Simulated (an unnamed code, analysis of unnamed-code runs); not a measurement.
# A hop of F in Ba2ZnF6 (I4/mmm), charge 0, part 3 of 3

Aim: the barrier of one jump in Ba2ZnF6 (I4/mmm) at charge 0: V_F hop (2.9 Å). The model is a cell of 36 host atoms with 1 F taken out; F is the atom that moves.

unnamed code; plane-wave PAW DFT, PBEsol; nudged elastic band between two relaxed defect structures.

So far: The structure; Relaxation of the start point, charge 0; Relaxation of the end point, charge 0.

## (4) Nudged elastic band, charge 0

5 movable images are laid between the ends on a pair-potential path, which keeps atoms from colliding in the first guess. Each image feels the true force across the path and a spring force along it. The highest image is set to climb to the top of the path.

This step: plane-wave PAW DFT, PBEsol; nudged elastic band between two relaxed defect structures.

q0_M1.neb/input.yaml reads:

```yaml
crystal:
  lattice:
    - [0.0, -8.21403502, 0.0]
    - [8.21403502, 0.0, 0.0]
    - [-2.05350875, 2.05350875, 7.92981408]
  atoms:
    - { symbol: Ba, position: [0.41760313, 0.41975972, 0.6977616] }
    - { symbol: Ba, position: [0.07449817, 0.07259311, 0.29561953] }
    - { symbol: Zn, position: [0.25153166, 0.25173652, 0.00282] }
    - { symbol: F, position: [0.32137718, 0.30707959, 0.24501955] }
    - { symbol: F, position: [0.18350779, 0.19383547, 0.75802111] }
    - { symbol: F, position: [0.19260212, 0.00126272, -0.00397127] }
    - { symbol: F, position: [0.12092874, 0.37170831, 0.49333288] }
    - { symbol: F, position: [0.3746192, 0.12459771, 0.49975297] }
    - { symbol: F, position: [0.00466551, 0.30884149, 0.01081015] }
    - { symbol: Ba, position: [0.41809562, 0.92798052, 0.69915065] }
    - { symbol: Ba, position: [0.0734795, 0.57944364, 0.30508655] }
    - { symbol: Zn, position: [0.25030802, 0.74949547, -0.00036568] }
    - { symbol: F, position: [0.30600472, 0.81156858, 0.24371044] }
    - { symbol: F, position: [0.19550971, 0.68606758, 0.75590754] }
    - { symbol: F, position: [0.30788121, 0.49920746, 0.00284786] }
    - { symbol: F, position: [0.12280074, 0.87780199, 0.49953258] }
    - { symbol: F, position: [0.37926931, 0.62596433, 0.50636422] }
    - { symbol: F, position: [0.00344807, 0.69129584, -0.00819449] }
    - { symbol: Ba, position: [0.92941137, 0.41938055, 0.69964143] }
    - { symbol: Ba, position: [0.57626463, 0.07687945, 0.30430306] }
    - { symbol: Zn, position: [0.74887064, 0.25131468, -0.00043395] }
    - { symbol: F, position: [0.79881046, 0.32080917, 0.24317292] }
    - { symbol: F, position: [0.6997799, 0.18391384, 0.75618124] }
    - { symbol: F, position: [0.80893526, 0.00810138, 0.00637367] }
    - { symbol: F, position: [0.62878036, 0.38348465, 0.5124119] }
    - { symbol: F, position: [0.87394477, 0.12187328, 0.49325619] }
    - { symbol: F, position: [0.49620096, 0.19129373, -0.00961374] }
    - { symbol: Ba, position: [0.92760077, 0.93195514, 0.7014303] }
    - { symbol: Ba, position: [0.57741354, 0.57703178, 0.30314722] }
    - { symbol: Zn, position: [0.74305001, 0.74527042, -0.0203733] }
    - { symbol: F, position: [0.80830671, 0.79624514, 0.22875889] }
    - { symbol: F, position: [0.68710662, 0.49179835, -0.01492618] }
    - { symbol: F, position: [0.62560424, 0.87264909, 0.50758576] }
    - { symbol: F, position: [0.8741422, 0.6308018, 0.51278942] }
    - { symbol: F, position: [0.49472508, 0.8124835, 0.00382478] }
basis:
  ecutwfc: 420
  xc_grid: 2
hamiltonian:
  xc: pbesol
kpoints:
  mp_grid: { grid: [1, 1, 1] }
magnetization:
  spin_polarized: true
  initial_magnetization: 1
  spin_locking: { lock_magnetization: hard }
scf:
  occupations: { method: fixed }
  max_iter: 100
output:
  forces: true
neb:
  images: 5
  f_tol: 0.05
  climbing: true
  initial_path: idpp
  max_iterations: 45
  order_check: false
  optimiser: lbfgs
  final_atoms:
    - { symbol: Ba, position: [0.4236867, 0.4204998, 0.71175387] }
    - { symbol: Ba, position: [0.07718364, 0.07794475, 0.30155536] }
[... 14 atom lines left out ...]
    - { symbol: F, position: [0.38047203, 0.61247991, 0.50041321] }
    - { symbol: F, position: [0.00136012, 0.69183197, -0.0032535] }
    - { symbol: Ba, position: [0.938092, 0.42880014, 0.70189161] }
[... 2 atom lines left out ...]
    - { symbol: F, position: [0.76352958, 0.29923637, 0.24718578] }
    - { symbol: F, position: [0.70913646, 0.23415252, 0.75469891] }
[... 1 atom line left out ...]
    - { symbol: F, position: [0.68489308, 0.6429254, 0.74743406] }
[... 3 atom lines left out ...]
    - { symbol: Ba, position: [0.57476379, 0.57861955, 0.29742019] }
    - { symbol: Zn, position: [0.75130444, 0.74578613, -0.00562849] }
[... 1 atom line left out ...]
    - { symbol: F, position: [0.70391755, 0.50657902, 0.02529516] }
    - { symbol: F, position: [0.62962151, 0.87432985, 0.50776963] }
    - { symbol: F, position: [0.87274942, 0.6219791, 0.49704864] }
    - { symbol: F, position: [0.50055386, 0.80229394, -0.00254728] }
```

The run is started by

```bash
dft run input.yaml --threads 4 --pin off --max-ram 7536MiB --backend cpu --events-out ev --progress --plain --runs-dir out
```

Numbers of over 12 decimals in the logs are rounded to 6 here.

Output:

```text
[...]
Warning: neb: disabling space-group detection — the band's intermediate images generally break the endpoint symmetry, so no spatial operation reduces the k-mesh or symmetrises the density, except that a semilocal band can use its path's symmetry ahead of [...]
[...]
parallel-image band execution: 2 concurrent image workers
NEB image 0
Crystal: 35 atoms, lattice volume = 535.028 Å³
Basis set: ecut = 420 eV, 10469 PW (Γ), exchange–correlation on 120×120×120 points (8 copies of the dense FFT grid, shifted against one another)
Bands: 180, of which v1, the nominal top of the filled ones, is band 145 counted from 1 (144 counted from 0)
Symmetry: 1 space group operations
k-points: 1
[...]
Starting moments: Σ|m| = 1 μB on 35 of 35 sites
[...]
SCF iter   1: F=—  HF=-78527.726533 eV  |F-HF|=—  |Δ(HF+E_count)|=         —  Δρ=8.95e-2 (↑8.92e-2 ↓8.95e-2)  dr2=1.47e2  dr2_m=7.53e-2  M=1.000 μB ∫|m|=1.037 μB  β_m=0.30  ethr=3.10e-3  ⟨swp⟩=6.0  Hψ=1386  notcnv=0  defer=66
[...]
SCF iter  13: F=-78486.304115 eV  HF=-78486.304115 eV  |F-HF|=5.76e-8  |Δ(HF+E_count)|=   1.29e-7  Δρ=2.27e-6 (↑2.27e-6 ↓2.20e-6)  dr2=7.81e-8  dr2_m=1.76e-10  M=1.000 μB ∫|m|=1.054 μB  ethr=3.46e-11  ⟨swp⟩=2.5  Hψ=1298  notcnv=0
SCF 1 converged in 13 iterations: F = -78486.304115 eV  dr2 = 7.81e-8
[...]
NSCF: frozen V_eff on 1 k-points
NEB image 6
[...]
SCF iter   1: F=—  HF=-78527.237165 eV  |F-HF|=—  |Δ(HF+E_count)|=         —  Δρ=8.98e-2 (↑8.98e-2 ↓8.84e-2)  dr2=1.45e2  dr2_m=4.22e-2  M=1.000 μB ∫|m|=1.023 μB  β_m=0.30  ethr=3.10e-3  ⟨swp⟩=6.0  Hψ=1372  notcnv=0  defer=66
[...]
SCF iter  12: F=-78485.917560 eV  HF=-78485.917560 eV  |F-HF|=3.94e-8  |Δ(HF+E_count)|=   1.17e-7  Δρ=1.84e-6 (↑1.84e-6 ↓1.83e-6)  dr2=9.38e-8  dr2_m=2.45e-10  M=1.000 μB ∫|m|=1.081 μB  ethr=3.46e-11  ⟨swp⟩=3.0  Hψ=1377  notcnv=0
SCF 2 converged in 12 iterations: F = -78485.917560 eV  dr2 = 9.38e-8
[...]
NEB end point (image 0): max|allowed force component| = 9.726e-4 eV/Å (the criterion of neb.relax_end_points is 1.000e-2)
NEB end point (image 6): max|allowed force component| = 8.253e-3 eV/Å (the criterion of neb.relax_end_points is 1.000e-2)
NEB image 1
[...]
SCF iter   1: F=—  HF=-78527.343722 eV  |F-HF|=—  |Δ(HF+E_count)|=         —  Δρ=8.92e-2 (↑8.90e-2 ↓8.92e-2)  dr2=1.45e2  dr2_m=7.37e-2  M=1.000 μB ∫|m|=1.031 μB  β_m=0.30  ethr=3.10e-3  ⟨swp⟩=6.0  Hψ=1370  notcnv=0  defer=66
[...]
SCF iter  13: F=-78486.125696 eV  HF=-78486.125696 eV  |F-HF|=7.57e-8  |Δ(HF+E_count)|=   5.73e-8  Δρ=2.28e-6 (↑2.28e-6 ↓2.20e-6)  dr2=7.29e-8  dr2_m=1.32e-10  M=1.000 μB ∫|m|=1.057 μB  ethr=3.46e-11  ⟨swp⟩=4.0  Hψ=1191  notcnv=0
SCF 3 converged in 13 iterations: F = -78486.125696 eV  dr2 = 7.29e-8
NEB image 2
[...]
SCF iter   1: F=—  HF=-78526.871260 eV  |F-HF|=—  |Δ(HF+E_count)|=         —  Δρ=8.90e-2 (↑8.89e-2 ↓8.90e-2)  dr2=1.44e2  dr2_m=6.73e-2  M=1.000 μB ∫|m|=1.024 μB  β_m=0.30  ethr=3.10e-3  ⟨swp⟩=6.0  Hψ=1372  notcnv=0  defer=64
[...]
SCF iter  13: F=-78485.822000 eV  HF=-78485.822000 eV  |F-HF|=4.44e-8  |Δ(HF+E_count)|=   1.55e-8  Δρ=2.16e-6 (↑2.15e-6 ↓2.16e-6)  dr2=6.85e-8  dr2_m=3.35e-11  M=1.000 μB ∫|m|=1.062 μB  ethr=3.46e-11  ⟨swp⟩=4.0  Hψ=1195  notcnv=0
SCF 4 converged in 13 iterations: F = -78485.822000 eV  dr2 = 6.85e-8
NEB image 3
[...]
SCF iter   1: F=—  HF=-78526.548766 eV  |F-HF|=—  |Δ(HF+E_count)|=         —  Δρ=8.90e-2 (↑8.90e-2 ↓8.88e-2)  dr2=1.43e2  dr2_m=5.23e-2  M=1.000 μB ∫|m|=1.018 μB  β_m=0.30  ethr=3.10e-3  ⟨swp⟩=6.0  Hψ=1378  notcnv=0  defer=62
[...]
SCF iter  13: F=-78485.579135 eV  HF=-78485.579136 eV  |F-HF|=4.10e-8  |Δ(HF+E_count)|=   1.56e-7  Δρ=2.26e-6 (↑2.25e-6 ↓2.26e-6)  dr2=9.74e-8  dr2_m=3.63e-11  M=1.000 μB ∫|m|=1.071 μB  ethr=3.46e-11  ⟨swp⟩=3.0  Hψ=1376  notcnv=0
SCF 5 converged in 13 iterations: F = -78485.579135 eV  dr2 = 9.74e-8
NEB image 4
[...]
SCF iter   1: F=—  HF=-78526.537386 eV  |F-HF|=—  |Δ(HF+E_count)|=         —  Δρ=8.95e-2 (↑8.95e-2 ↓8.88e-2)  dr2=1.44e2  dr2_m=3.34e-2  M=1.000 μB ∫|m|=1.017 μB  β_m=0.30  ethr=3.10e-3  ⟨swp⟩=6.0  Hψ=1368  notcnv=0  defer=66
[...]
SCF iter  14: F=-78485.507329 eV  HF=-78485.507329 eV  |F-HF|=2.36e-9  |Δ(HF+E_count)|=   3.82e-8  Δρ=1.40e-6 (↑1.37e-6 ↓1.40e-6)  dr2=3.54e-8  dr2_m=2.68e-11  M=1.000 μB ∫|m|=1.086 μB  ethr=3.46e-11  ⟨swp⟩=4.0  Hψ=1123  notcnv=0
SCF 6 converged in 14 iterations: F = -78485.507329 eV  dr2 = 3.54e-8
NEB image 5
[...]
SCF iter   1: F=—  HF=-78526.904923 eV  |F-HF|=—  |Δ(HF+E_count)|=         —  Δρ=8.98e-2 (↑8.98e-2 ↓8.86e-2)  dr2=1.44e2  dr2_m=3.52e-2  M=1.000 μB ∫|m|=1.021 μB  β_m=0.30  ethr=3.10e-3  ⟨swp⟩=7.0  Hψ=1379  notcnv=0  defer=62
[...]
SCF iter  14: F=-78485.681340 eV  HF=-78485.681340 eV  |F-HF|=6.81e-9  |Δ(HF+E_count)|=   2.12e-8  Δρ=1.10e-6 (↑1.09e-6 ↓1.10e-6)  dr2=1.99e-8  dr2_m=5.60e-11  M=1.000 μB ∫|m|=1.089 μB  ethr=3.46e-11  ⟨swp⟩=4.0  Hψ=1095  notcnv=0
SCF 7 converged in 14 iterations: F = -78485.681340 eV  dr2 = 1.99e-8
NEB iter   1: max|band force component| = 6.364e-1 eV/Å  barrier→ = 0.7968 eV  barrier← = 0.4102 eV  Δτ_max = 0.0101 Å  (92 SCF iters)
  M     (μB):  +1.0000  +1.0000  +1.0000  +1.0000  +1.0000  +1.0000  +1.0000
  M_abs (μB):   1.0494   1.0514   1.0550   1.0621   1.0731   1.0767   1.0729
NEB image 1
[...]
Starting moments: Σ|m| = 1 μB on 35 of 35 sites; this step starts from the density that it was given
[...]
iter 1 solved again at ethr=2.67e-7 eV; its pass at ethr=3.10e-3 eV (dr2=7.71e-4 eV) is discarded
[...]
SCF iter   6: F=-78486.134232 eV  HF=-78486.134232 eV  |F-HF|=3.02e-8  |Δ(HF+E_count)|=   7.61e-8  Δρ=1.37e-6 (↑1.37e-6 ↓1.35e-6)  dr2=5.11e-8  dr2_m=6.42e-11  M=1.000 μB ∫|m|=1.057 μB  ethr=3.46e-11  ⟨swp⟩=4.0  Hψ=1123  notcnv=0
SCF 8 converged in 6 iterations: F = -78486.134232 eV  dr2 = 5.11e-8
NEB image 2
[...]
SCF iter   7: F=-78485.847900 eV  HF=-78485.847900 eV  |F-HF|=7.67e-9  |Δ(HF+E_count)|=   2.92e-8  Δρ=1.07e-6 (↑1.07e-6 ↓1.07e-6)  dr2=1.68e-8  dr2_m=1.48e-10  M=1.000 μB ∫|m|=1.061 μB  ethr=3.46e-11  ⟨swp⟩=4.0  Hψ=1119  notcnv=0
SCF 9 converged in 7 iterations: F = -78485.847900 eV  dr2 = 1.68e-8
NEB image 3
[...]
SCF iter   7: F=-78485.816972 eV  HF=-78485.816972 eV  |F-HF|=2.53e-9  |Δ(HF+E_count)|=   3.86e-8  Δρ=7.09e-7 (↑7.09e-7 ↓7.03e-7)  dr2=1.03e-8  dr2_m=5.55e-11  M=1.000 μB ∫|m|=1.087 μB  ethr=3.46e-11  ⟨swp⟩=4.0  Hψ=1061  notcnv=0
SCF 78 converged in 7 iterations: F = -78485.816972 eV  dr2 = 1.03e-8
NEB image 1
[...]
NEB image 2
[...]
NEB image 3
[...]
NEB image 5
[...]
NEB image 4
[...]
the band table was solved once a step of the walk had ended and its energy, with any forces and stress, was formed, with the checks that follow a solve (1740 applications of the Hamiltonian). They found nothing against the state; [...]
NEB iter  16: max|band force component| = 2.415e-2 eV/Å  barrier→ = 0.6197 eV  barrier← = 0.2332 eV  CI = image 4  Δτ_max = 0.0000 Å  (35 SCF iters)
  M     (μB):  +1.0000  +1.0000  +1.0000  +1.0000  +1.0000  +1.0000  +1.0000
  M_abs (μB):   1.0494   1.0496   1.0513   1.0548   1.0657   1.0758   1.0729
NEB image 0, for a test of the images' electronic states
iteration 13: the least curvature of the free energy that was read at this close is 0.922 (0.922 in the run's own bands): not negative
NEB image 4, for a test of the images' electronic states
[...]
NEB image 6, for a test of the images' electronic states
[...]
NEB image 0, for a test of the images' electronic states
[...]
SCF iter  10: F=-78486.304115 eV  HF=-78486.304115 eV  |F-HF|=2.11e-8  |Δ(HF+E_count)|=   4.91e-8  Δρ=1.34e-6 (↑1.33e-6 ↓1.34e-6)  dr2=2.31e-8  dr2_m=9.81e-12  M=1.000 μB ∫|m|=1.054 μB  ethr=1.50e-11  ⟨swp⟩=1.0  Hψ=941  notcnv=0
SCF 79 converged in 10 iterations: F = -78486.304115 eV  dr2 = 2.31e-8
NEB image 4, for a test of the images' electronic states
[...]
SCF iter  12: F=-78485.684380 eV  HF=-78485.684380 eV  |F-HF|=1.16e-9  |Δ(HF+E_count)|=   1.01e-8  Δρ=3.52e-7 (↑2.90e-7 ↓3.52e-7)  dr2=2.51e-9  dr2_m=6.88e-11  M=1.000 μB ∫|m|=1.081 μB  ethr=1.29e-11  ⟨swp⟩=1.5  Hψ=896  notcnv=0
SCF 80 converged in 12 iterations: F = -78485.684380 eV  dr2 = 2.51e-9
NEB image 4, for a test of the images' electronic states
[...]
SCF iter  11: F=-78485.684380 eV  HF=-78485.684380 eV  |F-HF|=2.35e-8  |Δ(HF+E_count)|=   1.49e-8  Δρ=1.68e-6 (↑1.68e-6 ↓1.66e-6)  dr2=4.28e-8  dr2_m=1.36e-10  M=1.000 μB ∫|m|=1.081 μB  ethr=3.46e-11  ⟨swp⟩=3.5  Hψ=931  notcnv=0
SCF 81 converged in 11 iterations: F = -78485.684380 eV  dr2 = 4.28e-8
NEB image 6, for a test of the images' electronic states
[...]
SCF iter  10: F=-78485.917560 eV  HF=-78485.917560 eV  |F-HF|=3.12e-8  |Δ(HF+E_count)|=   6.08e-8  Δρ=1.88e-6 (↑1.87e-6 ↓1.88e-6)  dr2=4.79e-8  dr2_m=1.83e-10  M=1.000 μB ∫|m|=1.081 μB  ethr=3.46e-11  ⟨swp⟩=3.5  Hψ=947  notcnv=0
SCF 82 converged in 10 iterations: F = -78485.917560 eV  dr2 = 4.79e-8
SCF converged after 7 iterations
[...]
Magnetization: 1.0000 μB (145.0000 up, 144.0000 down)
Absolute magnetization: 1.0657 μB (∫|ρ↑−ρ↓|, with the PAW one-centre terms)
[...]
Per-site moments (μB) at R_I (Å): [(0.00263724, 1.027568), (0.00191556, 1.042450), (0.00825295, 0.807424), [... 32 left out ...]
Free energy (F): -78485.684380 eV
[...]
Internal energy: -78485.684380 eV  (E = F + TS)
E sigma→0 (E₀):  -78485.684380 eV
Fermi energy:    9.316761 (↑ 9.316761, ↓ 5.344977) eV
[...]
--- Forces (eV/Å), atoms counted from 1 ---
  atom   1  Ba    -0.00272164     0.00508150     0.00606044
  atom   2  Ba    -0.00206052     0.00384016     0.00036559
  [... 14 atoms left out ...]
  atom  17  F      0.00274145    -0.00138652     0.00198944
  [... 1 atom left out ...]
  atom  19  Ba    -0.00137450    -0.00510705     0.00048175
  [... 3 atoms left out ...]
  atom  23  F      0.00100264    -0.00299458    -0.00227642
  [... 1 atom left out ...]
  atom  25  F      0.00166719     0.00272063    -0.00399273
  [... 3 atoms left out ...]
  atom  29  Ba     0.00048847    -0.00199707    -0.00365647
  atom  30  Zn     0.00798201    -0.00135580     0.00593628
  [... 1 atom left out ...]
  atom  32  F      0.00364108     0.00145597    -0.00248433
  atom  33  F     -0.00163164     0.00096976    -0.00240001
  atom  34  F     -0.00173824    -0.00370695     0.00054316
  [... 1 atom left out ...]
  max |Σ_I F_I| component: 9.52e-5 eV/Å
--- Band table (eV) ---
[...]
this run last wrote the band of iteration 16 to <dir>; this run last wrote the band within `neb.f_tol` of iteration 12 to <dir>
--- NEB band (7 images, 16 band iterations, 567 SCF iterations, 43 more in tests of the images' electronic states and relaxations of end points) ---
  forward barrier  = 0.619735 eV
  backward barrier = 0.233180 eV
  climbing image's point = of an order that was not read
  energies are F+E_penalty+E_count in eV, relative to image 0
  image     s (Å)  Δ vs image 0  max|band force component| (eV/Å)     M (μB)  M_abs (μB)
      0    0.0000      0.000000                                 —    +1.0000      1.0494
      1    0.5597      0.041429                          2.090e-2    +1.0000      1.0496
      2    1.1191      0.255814                          2.405e-2    +1.0000      1.0513
      3    1.6783      0.493205                          1.963e-2    +1.0000      1.0548
  *   4    2.2375      0.619735                          9.077e-3    +1.0000      1.0657
      5    2.7075      0.487142                          2.415e-2    +1.0000      1.0758
      6    3.1775      0.386555                                 —    +1.0000      1.0729
  climbing-image geometry (image 4):
  cell:  # Å, volume = 535.0275 Å³
    - [0.0, -8.21403502, 0.0]
    - [8.21403502, 0.0, 0.0]
    - [-2.05350875, 2.05350875, 7.92981408]
  atoms:
    - { symbol: Ba, position: [0.417410, 0.417875, 0.708304] }
    - { symbol: Ba, position: [0.071795, 0.076190, 0.294544] }
    - { symbol: Zn, position: [0.257451, 0.249148, 0.008450] }
    - { symbol: F, position: [0.368859, 0.303897, 0.249467] }
    - { symbol: F, position: [0.169468, 0.189329, 0.762098] }
    - { symbol: F, position: [0.201360, 0.002160, 0.007383] }
    - { symbol: F, position: [0.124560, 0.369648, 0.486659] }
    - { symbol: F, position: [0.384804, 0.129693, 0.500782] }
    - { symbol: F, position: [0.019157, 0.301249, 0.050038] }
    - { symbol: Ba, position: [0.416042, 0.919086, 0.691958] }
    - { symbol: Ba, position: [0.071399, 0.585032, 0.300771] }
    - { symbol: Zn, position: [0.249650, 0.748533, -0.000435] }
    - { symbol: F, position: [0.315510, 0.808832, 0.246496] }
    - { symbol: F, position: [0.188080, 0.689518, 0.753036] }
    - { symbol: F, position: [0.300666, 0.495804, -0.000691] }
    - { symbol: F, position: [0.123026, 0.884116, 0.497262] }
    - { symbol: F, position: [0.366005, 0.617881, 0.496359] }
    - { symbol: F, position: [0.005053, 0.691079, -0.004095] }
    - { symbol: Ba, position: [0.941367, 0.424926, 0.701942] }
    - { symbol: Ba, position: [0.574961, 0.054385, 0.287866] }
    - { symbol: Zn, position: [0.749235, 0.254031, 0.004248] }
    - { symbol: F, position: [0.763923, 0.305173, 0.250799] }
    - { symbol: F, position: [0.717855, 0.215304, 0.759270] }
    - { symbol: F, position: [0.804679, 0.010456, -0.004652] }
    - { symbol: F, position: [0.668201, 0.564709, 0.676032] }
    - { symbol: F, position: [0.866791, 0.129052, 0.492833] }
    - { symbol: F, position: [0.489991, 0.190400, -0.042760] }
    - { symbol: Ba, position: [0.927013, 0.932826, 0.698355] }
    - { symbol: Ba, position: [0.578246, 0.579481, 0.311441] }
    - { symbol: Zn, position: [0.746287, 0.741461, -0.018298] }
    - { symbol: F, position: [0.808077, 0.815756, 0.236126] }
    - { symbol: F, position: [0.701648, 0.500583, 0.019583] }
    - { symbol: F, position: [0.627502, 0.875525, 0.511539] }
    - { symbol: F, position: [0.880184, 0.628175, 0.499170] }
    - { symbol: F, position: [0.491816, 0.801507, -0.009349] }
```

It took 8.4 min on 4 threads of Intel Xeon Platinum 8259CL at 2.50GHz (Skylake/Cascade Lake), shared host; peak memory 1.7 GiB; 27 min of CPU time.

The column dr2 measures how far the density is from self-consistency, as an energy; F and HF (Harris–Foulkes) agree once it is small.

Images along the path:

```
image  path (Å)  energy (eV)      F25: x, y, z (Å)
    0     0.000       0.0000  2.098, -4.113, 4.063
    1     0.560       0.0414  2.202, -4.106, 4.189
    2     1.119       0.2558  2.560, -4.104, 4.518
    3     1.678       0.4932  2.938, -4.101, 4.908
    4     2.237       0.6197  3.250, -4.100, 5.361
    5     2.708       0.4871  3.485, -4.103, 5.733
    6     3.178       0.3866  3.746, -4.091, 5.927
```

This step gave:

| Item | Value |
| --- | --- |
| free energy | -78485.6844 eV |
| total moment | 1 μB |
| integral of the absolute spin density | 1.066 μB |
| spin contamination | 0.001322 |
| barrier forward | 0.6197 eV |
| barrier backward | 0.2332 eV |
| end less start | 0.3866 eV |
| hop length | 2.488 Å |

Track of the atom that was set to move:

```
image  x (Å)   y (Å)  z (Å)  nearest neighbour  distance (Å)
    0  2.098  -4.113  4.063                 Ba         2.561
    1  2.202  -4.106  4.189                 Ba         2.525
    2   2.56  -4.104  4.518                 Ba         2.457
    3  2.938  -4.101  4.908                 Ba         2.447
    4   3.25    -4.1  5.361                 Ba         2.491
    5  3.485  -4.103  5.733                 Zn         2.136
    6  3.746  -4.091  5.927                 Zn         1.987
```

The band met its tolerance of 0.05 eV/Å after 16 iterations, with image 4 on top (the start counts as 0). F25, which moves farthest between the ends, has 4 Ba at 2.56 to 2.66 Å and 6 F at 2.86 to 2.94 Å nearest at the start and 2 Ba at 2.49 Å, 1 Zn at 2.56 Å and 2 F at 2.67 Å at the top.

## (5) Summary of results

| Quantity | Value |
| --- | --- |
| barrier forward | 0.62 eV |
| barrier backward | 0.23 eV |
| end less start | 0.39 eV |
| hop length | 2.49 Å |
| band iterations, as the log counts them | 16 |

What this shows: The top of the band lies 0.62 eV above the start and 0.23 eV above the end. In the end relaxations the farther half of the atoms moved by 0.26 Å r.m.s. or more, so the host itself may distort at this sampling, and part of the barrier may belong to that. The ends differ by 0.39 eV, so they aren't like places or like states; the smaller barrier is only the way out of the higher one. The order of the top as a saddle was not checked for all atoms, so a bent path could be lower. What this leaves open: sampling at the zone centre alone can move energies of charged and open-shell states by tenths of an eV or more in cells of this size; periodic copies of the defect are only 8.2 Å apart; PBEsol makes the gap too small and tends to spread out bound carriers; spin–orbit coupling, which can matter with heavy atoms, is left out.

[Logs are printed without paths, hosts, clocks, repeated set-up lines and the standing remarks that a program may print on its own settings, such as how far it seeks lower states.]

[Hosts, paths, dates, database ids (printed as entryN), source tags and the programs' standing remarks are cut or masked in the printed files.]
